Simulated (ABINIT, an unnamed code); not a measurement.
# A GW run on KRb2ScF6 (Fm-3m) in ABINIT, with inputs changed, part 2 of 2

What do changed inputs do to GW on KRb2ScF6 (Fm-3m)?

ABINIT 10.8.3; LDA and many-body steps on it, plane waves. Known limits of the many-body steps: not at the basis limit; no spin-orbit coupling; coarse k mesh.

So far. Step 2 (Screening, 2×2×2 mesh, 193 bands, screening to 141.5 eV): Local fields lower ε∞ by 10 %. On a Γ-centred mesh this coarse the value itself is usually too large, while a short band sum pulls it down. Step 3 (Base): The gap on the mesh goes from 6.25 eV to 9.83 eV, a correction of +3.58 eV.

### 5. Screening cutoff above the file's

Level of this step: G0W0 on LDA, plane waves, norm-conserving pseudopotentials (ABINIT).

run.abi

```
acell 3*1.0 Angstrom
rprim 
  0.000000000000 4.509500000000 4.509500000000
  4.509500000000 0.000000000000 4.509500000000
  4.509500000000 4.509500000000 0.000000000000
ntypat 4
znucl 19 37 21 9
natom 10
typat 1 2 2 3 4 4 4 4 4 4
xred 
  0.500000000000 0.500000000000 0.500000000000
  0.250000000000 0.250000000000 0.250000000000
  0.750000000000 0.750000000000 0.750000000000
  0.000000000000 -0.000000000000 0.000000000000
  0.780000000000 0.220000000000 0.220000000000
  0.220000000000 0.780000000000 0.220000000000
  0.220000000000 0.780000000000 0.780000000000
  0.780000000000 0.220000000000 0.780000000000
  0.220000000000 0.220000000000 0.780000000000
  0.780000000000 0.780000000000 0.220000000000
pp_dirpath "pseudos"
pseudos "K.upf, Rb.upf, Sc.upf, F.upf"
ecut 36
ngkpt 2 2 2
nshiftk 1
shiftk 0 0 0
kptopt 1
chksymbreak 0
istwfk *1
occopt 1
irdwfk 1
optdriver 4
nband 193
gwcalctyp 0
ecutsigx 36
symsigma 1
nkptgw 1
kptgw 
  0.0000000000 0.0000000000 0.0000000000
bdgw 
  38 44
ecuteps 20.8
irdscr 1
ppmodel 1
indata_prefix "in"
outdata_prefix "out"
tmpdata_prefix "tmp"
```

Command:

```sh
OMP_NUM_THREADS=1 mpirun -n 8 abinit run.abi > log
```

The log of the run:

```text
.Version 10.8.3 of ABINIT. v10.8.2 released Aug 2026.

 Symmetries : space group Fm -3 m (#225); Bravais cF (face-center cubic)
[... echo of the input left out ...]
== DATASET  1 ==================================================================
-   mpi_nproc: 8, omp_nthreads: 1 (-1 if OMP is not activated)

--- !DatasetInfo
iteration_state: {dtset: 1, }
dimensions: {natom: 10, nkpt: 3, mband: 193, nsppol: 1, nspinor: 1, nspden: 1, mpw: 12776, }
cutoff_energies: {ecut:  36.0, pawecutdg:  -1.0, }
electrons: {nelect:   8.00000000E+01, charge:   0.00000000E+00, occopt:   1.00000000E+00, tsmear:   1.00000000E-02, }

 SIGMA: Calculation of the GW corrections

 Based on a program developped by R.W. Godby, V. Olevano, G. Onida, and L. Reining.
 Incorporated in ABINIT by V. Olevano, G.-M. Rignanese, and M. Torrent.
.Using double precision arithmetic ; gwpc =  8

[... cell and pseudopotentials left out ...]
--------------------------------------------------------------------------------

 ==== K-mesh for the wavefunctions ====
 Number of points in the irreducible wedge :     3
[... list of points left out ...]
 Together with 48 symmetry operations and time-reversal symmetry
 yields     8 points in the full Brillouin Zone.

 ==== Q-mesh for screening function ====
 Number of points in the irreducible wedge :     3
[... list of points left out ...]
 Together with 48 symmetry operations and time-reversal symmetry
 yields     8 points in the full Brillouin Zone.

 vcoul_init : cutoff-mode = AUXILIARY_FUNCTION
 q-points for optical limit:   1
     1)      0.000010    0.000020    0.000030
 setmesh: FFT mesh size selected  =    72x   72x   72
          total number of points  =       373248

 Number of electrons calculated from density =   80.0000; Expected =   80.0000
[...]
number of q-points in BZ                            8
 number of frequencies for dSigma/dE                 9
 frequency step for dSigma/dE [eV]                0.25
 number of omega for Sigma on real axis              0
 max omega for Sigma on real axis  [eV]           0.00
 zcut for avoiding poles [eV]                     0.10

 EPSILON^-1 parameters (SCR file):
 dimension of the eps^-1 matrix on file            725
 dimension of the eps^-1 matrix used               725
 number of plane-waves for wavefunctions         12675
 number of bands                                   193
 number of q-points in IBZ                           3
 number of frequencies                               2
 number of real frequencies                          1
 number of imag frequencies                          1

 matrix elements of self-energy operator (all in [eV])

 Perturbative Calculation

--- !SelfEnergy_ee
iteration_state: {dtset: 1, }
kpoint     : [   0.000,    0.000,    0.000, ]
spin       : 1
KS_gap     :    6.248
QP_gap     :    9.826
Delta_QP_KS:    3.578
data: !SigmaeeData |
     Band     E0 <VxcDFT>   SigX SigC(E0)      Z dSigC/dE  Sig(E)    E-E0       E
       38  -1.466 -22.167 -29.504   5.243   0.801  -0.248 -23.844  -1.677  -3.144
       39  -1.466 -22.167 -29.504   5.243   0.801  -0.248 -23.844  -1.677  -3.144
       40  -1.466 -22.167 -29.504   5.243   0.801  -0.248 -23.844  -1.677  -3.144
       41   4.782  -8.792  -4.068  -2.603   0.897  -0.115  -6.891   1.901   6.683
       42   6.042 -17.944  -9.843  -3.643   0.835  -0.197 -14.220   3.724   9.767
       43   6.042 -17.944  -9.843  -3.643   0.835  -0.197 -14.220   3.724   9.767
       44   6.042 -17.944  -9.843  -3.643   0.835  -0.197 -14.220   3.724   9.767

== END DATASET(S) ==============================================================
================================================================================

 -outvars: echo values of variables after computation  --------
           etotal      0.0000000000E+00
            nband         193
             nkpt           3
          spgroup         225
 [... the other variables as echoed above ...]

 Calculation completed.
```

The run ended normally, though the input holds a fault or crude settings.

The fault put into this input: screening cutoff above the file's. It printed a gap of 9.83 eV, the value of the sound run: the program fell back on what its files hold, so an unchanged gap is no proof of convergence.

### 6. Side by side

| run | mesh | bands | screening cutoff (eV) | DFT gap (eV) | gap on the mesh (eV) | direct (eV) | ε∞ used |
| --- | --- | --- | --- | --- | --- | --- | --- |
| base | 2×2×2 | 193 | 141.5 | 6.248 | 9.827 | 9.827 | 2.08 |
| exchange cutoff | 2×2×2 | 193 | 141.5 | 6.248 | 9.834 | 9.834 | 2.08 |

### 7. Results

```json
{"base": "9.827 eV", "exchange cutoff": "9.834 eV", "known limits": "not at the basis limit; no spin-orbit coupling; coarse k mesh"}
```

In words: Exchange cutoff: +0.007 eV against base (keys changed: ecutsigx). Bands and cutoff are finite, so the gap is not at the basis limit. The miss can reach some tenths of an eV and take either sign; the mesh is an error of its own. In the G0W0 runs levels were corrected at 1 k point alone, so a gap called «on the mesh» is the least over those, and an edge elsewhere would be missed. The 2×2×2 mesh is coarse for this cell, which bears on the long-range parts of exchange and screening. The many-body steps are scalar-relativistic: spin-orbit coupling is not in them.

[Paths, hosts, dates, memory and timing lines, banners, echoed tables and standing remarks are left out of the program output.]

[Logs are printed without paths, hosts, clocks, repeated set-up lines and the standing remarks that a program may print on its own settings, such as how far it seeks lower states.]

[Runs of the session that timed out or met a known fault of the program may be left out.]

[Hosts, paths, dates, database ids (printed as entryN), source tags and the programs' standing remarks are cut or masked in the printed files.]

[G0W0 gaps are taken among the corrected bands and points alone; a level outside them can change the order at an edge.]

[Where the unnamed code stands beside ABINIT at settings called matched, ABINIT's density can come from a denser mesh and the files from another edition; pairs whose starting gaps differed by over 0.03 eV were left out, so agreement reads better than it is.]
